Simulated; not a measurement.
# Tc of MoP2 (Cmc2_1) from its phonons

Aim: the phonon-mediated transition temperature of MoP2 (Cmc2_1) at ambient pressure, over a range of μ*. The cell shown first is a relaxed one, from steps not shown here.

Program: an electronic-structure code. Level of theory: DFT PBEsol, scalar-relativistic, plane waves, PAW; PAW set soft_1. Results are calculated unless marked as measured.

### Step 1. The cell after earlier relaxation steps

It takes space group Cmc2_1 (No. 36, orthorhombic). The conventional cell has a = 3.124 Å, b = 11.144 Å, c = 4.951 Å, α = 90.00°, β = 90.00°, γ = 90.00°. Nearest to Mo lie 7 P at 2.47 to 2.48 Å. P has 1 P at 2.16 Å and 4 Mo at 2.47 Å nearest. Nearest to P lie 1 P at 2.16 Å and 3 Mo at 2.47 to 2.48 Å. Farther neighbours are not listed.

### Step 2. Resistivity: q 2×2×2, k 8×8×4, scattering 12×12×8

The run that gives the couplings also evaluates McMillan's and Allen and Dynes's formulas and, where asked, the Eliashberg equations, over a range of μ*.

File input.yaml:

```yaml
crystal:
  lattice:
    - [1.5618560459, -5.5722337505, 0.0]
    - [1.5618560459, 5.5722337505, 0.0]
    - [0.0, 0.0, 4.9512389387]
  atoms:
    - { symbol: Mo, position: [0.9066725929, 0.0933274071, 0.4976900194] }
    - { symbol: Mo, position: [0.0933274071, 0.9066725929, 0.9976900194] }
    - { symbol: P, position: [0.5699155103, 0.4300844897, 0.3798942824] }
    - { symbol: P, position: [0.4300844897, 0.5699155103, 0.8798942824] }
    - { symbol: P, position: [0.2967425377, 0.7032574623, 0.1974167083] }
    - { symbol: P, position: [0.7032574623, 0.2967425377, 0.6974167083] }
kpoints:
  mp_grid: { grid: [8, 8, 4] }
hamiltonian:
  xc: pbesol
  pseudopotentials: { kind: paw, paw: { folder: soft_1 }, xc_functional: pbe }
scf:
  occupations: { method: methfessel_paxton, width: 0.2 }
output:
  eigenvalues: true
phonons:
  method: dfpt
  qmesh: [2, 2, 2]
  temperatures: { t_max: 1000, t_step: 50 }
  qpath:
    path:
      - [[0.0, 0.0, 0.0], [-0.5, 0.5, 0.0]]
      - [[0.0, 0.0, 0.0], [0.0, 0.0, 0.5]]
    npoints: 6
  electrical_resistivity:
    mesh: [12, 12, 8]
    temperatures: [20.0, 50.0, 80.0, 100.0, 150.0, 200.0, 273.0, 300.0, 400.0, 500.0, 600.0, 800.0]
  superconductivity: { mesh: [12, 12, 8] }
```

Command:

```sh
> dft run input.yaml --threads 16 --pin off --max-ram 92160MiB --backend cuda --events-out ev --progress --plain --runs-dir out --max-vram 78GiB
```

Numbers of over 12 decimals in the logs are rounded to 6 here.

The log of the run:

```text
Warning: phonons: the dynamical matrix that this run interpolates holds no multipole term above the dipole-dipole one, and a site of this crystal is no centre of inversion, so its interpolated transverse optical and acoustic branches and sound speeds can stay off near Gamma, and the density of states and the thermodynamics with them. What a run solves at a wave vector of phonons.qpoints, Gamma apart, where the deck admits one, is free of this, and under fd what a larger phonons.supercell samples
Engine: dft, aarch64-unknown-linux-gnu
Pseudopotentials: kind: paw
Pseudopotential: Mo, paw, valence charge 14, recommended cutoff 420 eV (normal), soft_1/Mo.paw
Pseudopotential: P, paw, valence charge 5, recommended cutoff 420 eV (normal), soft_1/P.paw
Functional definition: PBEsol
  exchange = pbesol_x
  correlation = pbesol_c
[...]
Crystal: 6 atoms, lattice volume = 86.182 Å³
Basis set: ecut = 420 eV, 1687 PW (Γ), exchange–correlation on 80×80×72 points (8 copies of the dense FFT grid, shifted against one another)
Bands: 30, of which v1, the nominal top of the filled ones, is band 24 counted from 1 (23 counted from 0)
Symmetry: 4 space group operations
k-points: 63 of 256 (time reversal used)
Non-local potential: Mo, projectors of the file, l = 0: 3, l = 1: 2, l = 2: 2, l = 3: 1
Non-local potential: P, projectors of the file, l = 0: 2, l = 1: 2, l = 2: 1
PAW form: soft (Blöchl's): semilocal exchange-correlation on the pseudo side does not see the compensation charge
PAW frozen core: Mo, regenerated for the run's functional, and the local potential with it (the file was generated under x = pbe(κ = 0.804, μ = 0.219515), c = pbe(β = 0.066725))
PAW frozen core: P, regenerated for the run's functional, and the local potential with it (the file was generated under x = pbe(κ = 0.804, μ = 0.219515), c = pbe(β = 0.066725))
PAW one-centre angular grid: Mo, 590 points (default); XC on 64 Gauss nodes
PAW one-centre angular grid: P, 110 points (default); XC on 64 Gauss nodes
Initial density: superposition of atomic densities (chi_scale 0.1, normalization cell, long waves kept (reshape's long-wave potential 0.00 eV rms))
Initial wavefunctions: pseudopotential atomic-orbital guess
[...]
Functional: x = pbesol(κ = 0.804, μ = 0.123457), c = pbesol(β = 0.046)
SCF iter   1: F=—  HF=-12760.723969 eV  |F-HF|=—  |Δ(HF+E_count)|=         —  Δρ=8.23e-2  dr2=7.44e0  ethr=3.10e-3  ⟨swp⟩=6.6  Hψ=9189  notcnv=0
preconditioner: auto → Kerker (q_TF=auto, 2.475 Å⁻¹)  [metal: Δε(μ)=0.055 eV  Ē_g=8.077 eV  σ=0.200 eV  W_gap=0.22  n_scr=22 (ndim 8)  ℏωp=22.6 eV  f_vac=0.000  D(μ)=1.08/eV (n_scr^D=4)]
SCF iter   2: F=—  HF=-12759.361259 eV  |F-HF|=—  |Δ(HF+E_count)|=    1.36e0  S|Δr|=    0.00e0  Δρ=4.28e-2  dr2=1.69e0  ethr=3.10e-3  ⟨swp⟩=2.9  Hψ=4042  notcnv=0
[...]
SCF iter  10: F=-12758.965831 eV  HF=-12758.965831 eV  |F-HF|=3.64e-12  |Δ(HF+E_count)|=  2.55e-11  S|Δr|=    0.00e0  Δρ=8.21e-8  dr2=4.13e-12  ethr=1.00e-12  ⟨swp⟩=6.9  Hψ=9509  notcnv=0
SCF 1 converged in 10 iterations: F = -12758.965831 eV  dr2 = 4.13e-12
  greatest PAW one-centre occupation: 0.999 electrons in one spin orbital (limit 2), on the Mo atom at site 1 (counted from 0), in its partial waves of l = 0
[...]
iter 1 solved again at ethr=1.85e-7 eV; its pass at ethr=3.10e-3 eV (dr2=8.86e-5 eV) is discarded
SCF iter   1: F=—  HF=-12758.965799 eV  |F-HF|=—  |Δ(HF+E_count)|=         —  Δρ=9.91e-7  dr2=6.71e-10  ethr=1.85e-7  ⟨swp⟩=3.6  Hψ=14381  notcnv=0
eigensolver tolerance schedule: the retry pair's looser diagonalisation over-reported the residual by 132083.29 of it (diagonalisation noise at an unbounded share of the residual, at the tolerance the schedule requests for it); recorded, not acted on — ethr = c·dr2/N_el stays at c = 1.0e-1
preconditioner: auto → Kerker (q_TF=auto, 2.475 Å⁻¹)  [metal: Δε(μ)=0.026 eV  Ē_g=7.639 eV  σ=0.200 eV  W_gap=0.11  n_scr=22 (ndim 8)  ℏωp=22.6 eV  f_vac=0.000  D(μ)=0.41/eV (n_scr^D=0)]
SCF iter   2: F=—  HF=-12758.965831 eV  |F-HF|=—  |Δ(HF+E_count)|=   3.17e-5  S|Δr|=    0.00e0  Δρ=4.68e-7  dr2=1.49e-10  ethr=1.40e-12  ⟨swp⟩=4.0  Hψ=5333  notcnv=0
[...]
SCF 2 converged in 5 iterations: F = -12758.965831 eV  dr2 = 1.79e-12
[...]
SCF 3 converged in 10 iterations: F = -12758.965831 eV  dr2 = 4.12e-12
[...]
SCF converged after 10 iterations
[...]
Hall coefficient in a weak field at 50 K (a third of the trace): -3.035e-9 m³/C (as a tensor it moves by 7.2 % between the two finest meshes); by each state's relaxation time: -3.124e-9 m³/C; by a constant relaxation time: -2.261e-9 m³/C
  mean free path at 80 K (of a tensor a third of its trace): 317 nm by what each carries, 224 by the Fermi surface alone
  Hall coefficient in a weak field at 80 K (a third of the trace): -2.678e-9 m³/C (as a tensor it moves by 8.0 % between the two finest meshes); by each state's relaxation time: -2.660e-9 m³/C; by a constant relaxation time: -2.253e-9 m³/C
  mean free path at 100 K (of a tensor a third of its trace): 157 nm by what each carries, 112 by the Fermi surface alone
  Hall coefficient in a weak field at 100 K (a third of the trace): -2.540e-9 m³/C (as a tensor it moves by 6.9 % between the two finest meshes); by each state's relaxation time: -2.508e-9 m³/C; by a constant relaxation time: -2.249e-9 m³/C
  mean free path at 150 K (of a tensor a third of its trace): 54.0 nm by what each carries, 40.2 by the Fermi surface alone
  Hall coefficient in a weak field at 150 K (a third of the trace): -2.346e-9 m³/C (as a tensor it moves by 6.7 % between the two finest meshes); by each state's relaxation time: -2.295e-9 m³/C; by a constant relaxation time: -2.243e-9 m³/C
  mean free path at 200 K (of a tensor a third of its trace): 29.8 nm by what each carries, 22.9 by the Fermi surface alone
  Hall coefficient in a weak field at 200 K (a third of the trace): -2.245e-9 m³/C (as a tensor it moves by 7.7 % between the two finest meshes); by each state's relaxation time: -2.183e-9 m³/C; by a constant relaxation time: -2.238e-9 m³/C
  mean free path at 273 K (of a tensor a third of its trace): 17.9 nm by what each carries, 14.1 by the Fermi surface alone
  Hall coefficient in a weak field at 273 K (a third of the trace): -2.171e-9 m³/C (as a tensor it moves by 8.7 % between the two finest meshes); by each state's relaxation time: -2.101e-9 m³/C; by a constant relaxation time: -2.229e-9 m³/C
  mean free path at 300 K (of a tensor a third of its trace): 15.7 nm by what each carries, 12.4 by the Fermi surface alone
  Hall coefficient in a weak field at 300 K (a third of the trace): -2.154e-9 m³/C (as a tensor it moves by 8.9 % between the two finest meshes); by each state's relaxation time: -2.083e-9 m³/C; by a constant relaxation time: -2.225e-9 m³/C
  mean free path at 400 K (of a tensor a third of its trace): 11.0 nm by what each carries, 8.70 by the Fermi surface alone
  Hall coefficient in a weak field at 400 K (a third of the trace): -2.116e-9 m³/C (as a tensor it moves by 9.4 % between the two finest meshes); by each state's relaxation time: -2.042e-9 m³/C; by a constant relaxation time: -2.207e-9 m³/C
  mean free path at 500 K (of a tensor a third of its trace): 8.72 nm by what each carries, 6.83 by the Fermi surface alone
  Hall coefficient in a weak field at 500 K (a third of the trace): -2.089e-9 m³/C (as a tensor it moves by 9.8 % between the two finest meshes); by each state's relaxation time: -2.015e-9 m³/C; by a constant relaxation time: -2.179e-9 m³/C
  mean free path at 600 K (of a tensor a third of its trace): 7.33 nm by what each carries, 5.68 by the Fermi surface alone
  Hall coefficient in a weak field at 600 K (a third of the trace): -2.061e-9 m³/C (as a tensor it moves by 10.1 % between the two finest meshes); by each state's relaxation time: -1.987e-9 m³/C; by a constant relaxation time: -2.143e-9 m³/C
  mean free path at 800 K (of a tensor a third of its trace): 5.67 nm by what each carries, 4.35 by the Fermi surface alone
  Hall coefficient in a weak field at 800 K (a third of the trace): -1.987e-9 m³/C (as a tensor it moves by 10.9 % between the two finest meshes); by each state's relaxation time: -1.917e-9 m³/C; by a constant relaxation time: -2.041e-9 m³/C
  the resistivity times a path that all electrons share, by the Fermi surface of the deck's mesh alone (a third of the trace): 5.314e-15 Ω·m²
  not converged in the mesh (λ; λ_tr; the resistivity at 20 K by 81.43 %; the resistivity at 50 K by 26.03 %; the resistivity at 80 K by 21.47 %; the resistivity at 100 K by 20.25 %; the resistivity at 150 K by 17.85 %; the resistivity at 200 K by 16.05 %; the resistivity at 273 K by 18.24 %; the resistivity at 300 K by 19.63 %; the resistivity at 400 K by 24.59 %; the resistivity at 500 K by 28.92 %; the resistivity [...]
  vibrations of 8 cells: unjudged by the run; compare a larger repeat
  the changes of the potential over all sites missed a rigid shift's by 0.00 % (the site terms' by 0.04 %)
  between the force constants' wavevectors the phonons are obtained by Fourier interpolation alone: along a vector of fewer than three repeats the shortest translation of the supercell is 6.247 Å, and under 7.500 Å the phonon self-energy is left out by default: enlarge phonons.supercell (under dfpt, phonons.qmesh)
--- Superconductivity: potentials and phonons of a 2×2×2 supercell ---
           mesh         λ    ħω_log (meV)  μ* declared at (meV)
        12×12×8    0.1675          30.214               34.794
          6×6×4    0.1248          32.439               36.327
  λ by the species' shares of the modes' patterns: Mo 0.0735, P 0.0940
  with the Fermi level up to 67.0 meV (the hardest mode) off, states and modes as they are: density of states 0.5198 to 0.5742 /eV of one spin and cell, λ 0.1539 to 0.1675
  transition temperature on the deck's mesh (K), isotropic and anisotropic, restricted to the Fermi surface (FSR) and over the full bandwidth (FBW), and the last with the density of states resolved in a narrower window:
        μ*   McMillan   Allen–Dynes      iso. FSR      iso. FBW    aniso. FSR    aniso. FBW  narrow window
      0.08      0.000         0.000    none_found    none_found    none_found    none_found     none_found
      0.10      0.000         0.000    none_found    none_found    none_found    none_found     none_found
      0.12      0.000         0.000    none_found    none_found    none_found    none_found     none_found
      0.13      0.000         0.000    none_found    none_found    none_found    none_found     none_found
      0.14      0.000         0.000    none_found    none_found    none_found    none_found     none_found
      0.16          -             -    none_found    none_found    none_found    none_found     none_found
      0.20          -             -    none_found    none_found    none_found    none_found     none_found
  none_found: no transition down to 0.1 K
  isotope coefficients −∂ln Tc/∂ln M under μ* = 0.13, the force constants as they are, of the isotropic transitions restricted to the Fermi surface and over the full bandwidth: Mo - and -, P - and -
  not converged in the mesh (λ): between neighbouring meshes, the two finest first, λ moves by 25.49 % and the anisotropic transition temperature over the full bandwidth at μ* = 0.13 by nothing (neither mesh has one); converged means that the two finest part by at most 2.00 % and 5.00 %
  vibrations of 8 cells: unjudged by the run; compare a larger repeat
  the changes of the potential over all sites missed a rigid shift's by 0.00 % (the site terms' by 0.04 %)
  between the force constants' wavevectors the phonons are obtained by Fourier interpolation alone: along a vector of fewer than three repeats the shortest translation of the supercell is 6.247 Å, and under 7.500 Å the phonon self-energy is left out by default: enlarge phonons.supercell (under dfpt, phonons.qmesh)
```

Wall time 37 s (1 × NVIDIA GB200 with 16 threads of Arm Neoverse V2, shared host); peak memory 2 GiB.

The column dr2 measures how far the density is from self-consistency, as an energy; F and HF (Harris–Foulkes) agree once it is small.

This step gave:

| Property | Result |
| --- | --- |
| volume per atom | 14.36 Å³/atom |
| metallic on mesh | yes |
| gap on the k-mesh | 0 eV |
| zero point energy | 0.3400 eV/cell |
| share of imaginary modes in the plain interpolation between solved wavevectors | 0 |
| highest frequency, solved or plainly interpolated | 540.2 cm⁻¹ |
| Debye temperature (second moment) | 600 K |
| resistivity at 300 K | 42.01 μΩ cm, mean of the axes |
| coupling constant λ | 0.1675 |
| density of states at the Fermi level | 0.5742 states/eV a spin and cell |
| log mean phonon energy ħω_log | 30.21 meV |
| transport coupling constant λ_tr | 0.1853, 0.1775, 0.1579 (xx, yy, zz) |
| Drude plasma energy | 2.02, 1.781, 2.487 eV (xx, yy, zz) |
| resistivity times mean free path | 41.54, 86.24, 31.65 × 10⁻¹⁶ Ω m² (xx, yy, zz) |
| second-moment phonon energy ħω₂ | 34.79 meV |

An empty cell: under 1 mK by a formula, or no transition down to the floor of the Eliashberg search. Transition temperatures:

| μ* | McMillan Tc (K) | Allen–Dynes Tc (K) |
| --- | --- | --- |
| 0.08 | - | - |
| 0.1 | - | - |
| 0.12 | - | - |
| 0.13 | - | - |
| 0.14 | - | - |
| 0.16 | - | - |
| 0.2 | - | - |

### Step 3. Coupling and resistivity: q 3×3×2, k 9×9×6, scattering 16×16×8

The next rung changes the q mesh, which sets the reach of the force constants and couplings; the k mesh of the density and its response; the scattering mesh, which samples the Fermi surface.

input.yaml, as its differences from that of step 2:

```diff
@@ -13,3 +13,3 @@
 kpoints:
-  mp_grid: { grid: [8, 8, 4] }
+  mp_grid: { grid: [9, 9, 6] }
 hamiltonian:
@@ -23,3 +23,3 @@
   method: dfpt
-  qmesh: [2, 2, 2]
+  qmesh: [3, 3, 2]
   temperatures: { t_max: 1000, t_step: 50 }
@@ -31,4 +31,4 @@
   electrical_resistivity:
-    mesh: [12, 12, 8]
+    mesh: [16, 16, 8]
     temperatures: [20.0, 50.0, 80.0, 100.0, 150.0, 200.0, 273.0, 300.0, 400.0, 500.0, 600.0, 800.0]
-  superconductivity: { mesh: [12, 12, 8] }
+  superconductivity: { mesh: [16, 16, 8] }
```

The log of the run:

```text
[...]
Crystal: 6 atoms, lattice volume = 86.182 Å³
Basis set: ecut = 420 eV, 1687 PW (Γ), exchange–correlation on 80×80×72 points (8 copies of the dense FFT grid, shifted against one another)
Bands: 30, of which v1, the nominal top of the filled ones, is band 24 counted from 1 (23 counted from 0)
Symmetry: 4 space group operations
k-points: 100 of 486 (time reversal used)
[...]
SCF iter   1: F=—  HF=-12760.730753 eV  |F-HF|=—  |Δ(HF+E_count)|=         —  Δρ=8.25e-2  dr2=7.49e0  ethr=3.10e-3  ⟨swp⟩=6.7  Hψ=14526  notcnv=0
[...]
SCF iter   2: F=—  HF=-12759.350354 eV  |F-HF|=—  |Δ(HF+E_count)|=    1.38e0  S|Δr|=    0.00e0  Δρ=4.25e-2  dr2=1.66e0  ethr=3.10e-3  ⟨swp⟩=3.0  Hψ=6513  notcnv=0
[...]
SCF iter  10: F=-12758.960130 eV  HF=-12758.960130 eV  |F-HF|=3.64e-12  |Δ(HF+E_count)|=  5.64e-11  S|Δr|=    0.00e0  Δρ=9.70e-8  dr2=7.09e-12  ethr=1.00e-12  ⟨swp⟩=4.4  Hψ=16189  notcnv=0
SCF 1 converged in 10 iterations: F = -12758.960130 eV  dr2 = 7.09e-12
[...]
SCF iter   2: F=—  HF=-12758.960130 eV  |F-HF|=—  |Δ(HF+E_count)|=   2.76e-5  S|Δr|=    0.00e0  Δρ=3.67e-7  dr2=9.69e-11  ethr=1.06e-12  ⟨swp⟩=3.9  Hψ=8647  notcnv=0
[...]
SCF 2 converged in 4 iterations: F = -12758.960130 eV  dr2 = 6.14e-12
[...]
SCF 3 converged in 10 iterations: F = -12758.960130 eV  dr2 = 7.00e-12
[...]
SCF converged after 10 iterations
[...]
vibrations of 18 cells: unjudged by the run; compare a larger repeat
[...]
--- Superconductivity: potentials and phonons of a 3×3×2 supercell ---
           mesh         λ    ħω_log (meV)  μ* declared at (meV)
        16×16×8    0.1690          29.824               34.308
          8×8×4    0.1340          30.905               35.160
  λ by the species' shares of the modes' patterns: Mo 0.0770, P 0.0921
[...]
0.08      0.000         0.000    none_found    none_found    none_found    none_found     none_found
      0.10      0.000         0.000    none_found    none_found    none_found    none_found     none_found
      0.12      0.000         0.000    none_found    none_found    none_found    none_found     none_found
      0.13      0.000         0.000    none_found    none_found    none_found    none_found     none_found
      0.14      0.000         0.000    none_found    none_found    none_found    none_found     none_found
      0.16          -             -    none_found    none_found    none_found    none_found     none_found
      0.20          -             -    none_found    none_found    none_found    none_found     none_found
  none_found: no transition down to 0.1 K
[...]
vibrations of 18 cells: unjudged by the run; compare a larger repeat
[...]
```

Run time: 1.9 min. Hardware: 1 × NVIDIA GB200 with 16 threads; peak memory 6.5 GiB; 10 min of CPU time.

Numbers from this step:

| Quantity | Value |
| --- | --- |
| zero point energy | 0.3388 eV/cell |
| highest frequency, solved or plainly interpolated | 539.4 cm⁻¹ |
| Debye temperature (second moment) | 598 K |
| resistivity at 300 K | 43.28 μΩ cm, mean of the axes |
| coupling constant λ | 0.169 |
| density of states at the Fermi level | 0.5474 states/eV a spin and cell |
| log mean phonon energy ħω_log | 29.82 meV |
| transport coupling constant λ_tr | 0.1817, 0.1739, 0.1556 (xx, yy, zz) |
| Drude plasma energy | 2.029, 1.708, 2.469 eV (xx, yy, zz) |
| resistivity times mean free path | 42.52, 99.21, 32.81 × 10⁻¹⁶ Ω m² (xx, yy, zz) |
| second-moment phonon energy ħω₂ | 34.31 meV |

An empty cell: under 1 mK by a formula, or no transition down to the floor of the Eliashberg search. Transition temperatures:

```
  μ*  McMillan Tc (K)  Allen–Dynes Tc (K)
0.08                -                   -
 0.1                -                   -
0.12                -                   -
0.13                -                   -
0.14                -                   -
0.16                -                   -
 0.2                -                   -
```

(Continued in part 2 of 2.)

[Logs are printed without paths, hosts, clocks, repeated set-up lines and the standing remarks that a program may print on its own settings, such as how far it seeks lower states.]

[Hosts, paths, dates, database ids (printed as entryN), source tags and the programs' standing remarks are cut or masked in the printed files.]
